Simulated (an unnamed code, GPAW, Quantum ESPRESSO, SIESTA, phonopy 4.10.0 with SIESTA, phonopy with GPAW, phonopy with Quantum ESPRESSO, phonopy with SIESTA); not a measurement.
# MoS2 (P6_3/mmc): zone-centre modes from displaced atoms, part 3 of 3

Wanted: relaxed cell and Γ modes of MoS2 (P6_3/mmc), from more than one program.

Quantum ESPRESSO 7.5; DFT LDA, scalar-relativistic, plane waves, JTH PAW pseudopotentials (first level; the others are named where they enter).

So far, lowest optical zone-centre mode (cm⁻¹): step 5 (force constants by phonopy, Quantum ESPRESSO LDA (own cell)) 35.3; step 8 (force constants by phonopy, GPAW LDA (own cell)) 35.5.

The database entry behind the starting cell differs from later determinations by our own check (about 0.3 % long), so it need not match the best structure at ambient conditions.

## (12) From forces to phonons, SIESTA LDA DZP (own cell)

Level of this step: DFT LDA, numerical atomic orbitals (DZP), PseudoDojo norm-conserving pseudopotentials converted to PSML (phonopy 4.10.0 with SIESTA).

File phonons.py:

```python
import numpy as np
import phonopy

ph = phonopy.load('phonopy_disp.yaml', produce_fc=False, is_nac=False)
f = np.load('forces.npy')
ph.forces = f - f.mean(axis=1, keepdims=True)
ph.produce_force_constants()
ph.symmetrize_force_constants()
ph.run_qpoints([[0, 0, 0]])
print('THz', np.round(ph.qpoints.frequencies[0], 3))
ph.set_irreps([0, 0, 0], degeneracy_tolerance=0.05)
ph.show_irreps()
```

Launch:

```
$ python phonons.py
```

The program printed:

```text
THz [-0.     0.     0.     1.231  1.231  2.077  8.54   8.54   8.664  8.664
 11.542 11.542 11.575 11.575 12.28  12.534 14.039 14.232]

-------------------------------
  Irreducible representations
-------------------------------
q-point: [0. 0. 0.]
Point group: 6/mmm
Point group at q-point: 6/mmm

Original rotation matrices:

     1         2         3         4         5         6
 --------  --------  --------  --------  --------  --------
  1  0  0  -1  0  0   1 -1  0  -1  1  0   0 -1  0   0  1  0
  0  1  0   0 -1  0   1  0  0  -1  0  0   1 -1  0  -1  1  0
  0  0  1   0  0 -1   0  0  1   0  0 -1   0  0  1   0  0 -1

     7         8         9        10        11        12
 --------  --------  --------  --------  --------  --------
[...]
13        14        15        16        17        18
 --------  --------  --------  --------  --------  --------
[...]
19        20        21        22        23        24
[...]
Transformation matrix:

 1.000 -0.000  0.000
 0.000  1.000  0.000
 0.000  0.000  1.000

[...]
C2''       sgv       C2'       sgd      C2''       sgv
 --------  --------  --------  --------  --------  --------
[...]
C2'       sgd      C2''       sgv       C2'       sgd
 --------  --------  --------  --------  --------  --------
[...]
1  0  0  -1  0  0   1 -1  0  -1  1  0   0 -1  0   0  1  0
  0  0 -1   0  0  1   0  0 -1   0  0  1   0  0 -1   0  0  1

Character table:

  1 (  -0.000): Not found. Try adjusting tolerance value in IRREPS.
    ( 3,   0.0) ( 3, 180.0) ( 2,   0.0) ( 2, 180.0) ( 0,   0.0) ( 0,   0.0)
    ( 1, 180.0) ( 1,   0.0) ( 0,   0.0) ( 0,   0.0) ( 2,   0.0) ( 2, 180.0)
    ( 1, 180.0) ( 1,   0.0) ( 1, 180.0) ( 1,   0.0) ( 1, 180.0) ( 1,   0.0)
[...]
4 (   1.231): E2g
[...]
6 (   2.077): B1g
[...]
7 (   8.540): E2u
[...]
9 (   8.664): E1g
[...]
11 (  11.542): Not found. Try adjusting tolerance value in IRREPS.
[...]
15 (  12.280): B2u
[...]
16 (  12.534): A1g
[...]
17 (  14.039): A2u
[...]
18 (  14.232): B1g
[...]
( 1, 180.0) ( 1, 180.0) ( 1,   0.0) ( 1,   0.0) ( 1, 180.0) ( 1, 180.0)
    ( 1,   0.0) ( 1,   0.0) ( 1, 180.0) ( 1, 180.0) ( 1,   0.0) ( 1,   0.0)
```

Numbers from this step:

| Item | Value |
| --- | --- |
| highest optical zone-centre mode (no LO-TO term) | 474.7 cm⁻¹ |
| lowest optical zone-centre mode | 41.05 cm⁻¹ |

No LO-TO term; unit eigenvectors of the mass-weighted matrix. The modes at Γ (shares of kinetic energy by element, %):

| mode | frequency (cm⁻¹) | Mo % | S % |
| --- | --- | --- | --- |
| 1 | 0.0 | 60 | 40 |
| 2 | 0.0 | 60 | 40 |
| 3 | 0.0 | 60 | 40 |
| 4 | 41.0 | 60 | 40 |
| 5 | 41.0 | 60 | 40 |
| 6 | 69.3 | 61 | 39 |
| 7 | 284.9 | 0 | 100 |
| 8 | 284.9 | 0 | 100 |
| 9 | 289.0 | 0 | 100 |
| 10 | 289.0 | 0 | 100 |
| 11 | 385.0 | 40 | 60 |
| 12 | 385.0 | 40 | 60 |
| 13 | 386.1 | 40 | 60 |
| 14 | 386.1 | 40 | 60 |
| 15 | 409.6 | 0 | 100 |
| 16 | 418.1 | 0 | 100 |
| 17 | 468.3 | 40 | 60 |
| 18 | 474.7 | 39 | 61 |

The highest optical mode goes from 475.3 cm⁻¹ in the first level to 474.7 cm⁻¹, in a cell 1.1 % smaller.

## (13) The two compared: Quantum ESPRESSO LDA JTH PAW 40 (own cell) and SIESTA LDA DZP (own cell)

Modes are paired by rank here, not by symmetry.

Worked out from the results:

```yaml
root_mean_square_difference: 4.81 cm⁻¹
largest_difference: 12.79 cm⁻¹
```

The 12 of 15 modes that differ most. Frequencies side by side:

| q (reciprocal lattice) | mode | Quantum ESPRESSO LDA JTH PAW 40 (own cell) (cm⁻¹) | SIESTA LDA DZP (own cell) (cm⁻¹) |
| --- | --- | --- | --- |
| 0 0 0 | 4 | 35.32 | 41.05 |
| 0 0 0 | 5 | 35.32 | 41.05 |
| 0 0 0 | 6 | 56.48 | 69.27 |
| 0 0 0 | 7 | 288.3 | 284.9 |
| 0 0 0 | 8 | 288.3 | 284.9 |
| 0 0 0 | 9 | 290.9 | 289 |
| 0 0 0 | 11 | 389.2 | 385 |
| 0 0 0 | 12 | 389.2 | 385 |
| 0 0 0 | 13 | 389.6 | 386.1 |
| 0 0 0 | 14 | 389.6 | 386.1 |
| 0 0 0 | 16 | 413.7 | 418.1 |
| 0 0 0 | 17 | 471.4 | 468.3 |

The largest difference on the solved modes is 12.8 cm⁻¹, 2.7 % of the first level's highest frequency, between 56 and 69 cm⁻¹ as paired by rank.

## (14) All levels side by side

Results are set side by side.

Optical modes at the zone centre, no LO-TO term. Levels:

| level | volume (Å³/atom) | highest (cm⁻¹) | median (cm⁻¹) | lowest optical (cm⁻¹) | imaginary modes |
| --- | --- | --- | --- | --- | --- |
| Quantum ESPRESSO LDA JTH PAW 40 (own cell) | 16.98 | 475.3 | 389.2 | 35.3 | 0 |
| GPAW LDA 600 (own cell) | 16.94 | 474.5 | 388.1 | 35.5 | 0 |
| SIESTA LDA DZP (own cell) | 16.8 | 474.7 | 385 | 41 | 0 |

The highest mode spans 474.5 to 475.3 cm⁻¹ over the rows.

## (15) What came out

```
space group after relaxation                                                : P6_3/mmc
highest and lowest optical mode, Quantum ESPRESSO LDA JTH PAW 40 (own cell) : 475 and 35 cm⁻¹
highest and lowest optical mode, GPAW LDA 600 (own cell)                    : 474 and 36 cm⁻¹
highest and lowest optical mode, SIESTA LDA DZP (own cell)                  : 475 and 41 cm⁻¹
highest optical zone-centre mode (no LO-TO term) (first level)              : 475.3 cm⁻¹
```

In words: With Quantum ESPRESSO LDA the optical modes of MoS2 at the zone centre run from 35 to 475 cm⁻¹, so it is stable at Γ. Without the LO-TO term the highest polar mode is the transverse one. Each in its own relaxed cell, GPAW LDA 600 misses Quantum ESPRESSO LDA JTH PAW 40 by 0.20 %, and SIESTA LDA DZP, the farthest, misses it by 1.0 % of its highest frequency (root mean square). GPAW LDA 600 (own cell) and SIESTA LDA DZP (own cell) stand 0.95 % apart by the same measure. Where modes are paired by rank, a crossing of modes can hide larger changes than these shares show. No row of the table has an imaginary mode at the zone centre; other wavevectors were not solved. No LO-TO term was added to the displaced-cell results, so polar modes near Γ lack their splitting. These are harmonic frequencies at zero temperature: anharmonic shifts and linewidths and thermal expansion are left out. The unnamed code's run uses PAW files made for PBE under another functional.

Wall times in the study that this comes from, which may hold more runs than are used here (LDA, MoS2, 6 atoms), on shared hosts:

| program | run | k-mesh | cutoff | basis | supercell | hardware | wall time |
| --- | --- | --- | --- | --- | --- | --- | --- |
| unnamed code | SCF | 6×6×2 | 420 eV | – | – | 4 threads of Arm Neoverse V1 | 1.6 s |

[Host names and launcher messages were left out of these logs when they were recorded.]

[Logs are printed without paths, hosts, clocks, repeated set-up lines and the standing remarks that a program may print on its own settings, such as how far it seeks lower states.]

[Hosts, paths, dates, database ids (printed as entryN), source tags and the programs' standing remarks are cut or masked in the printed files.]
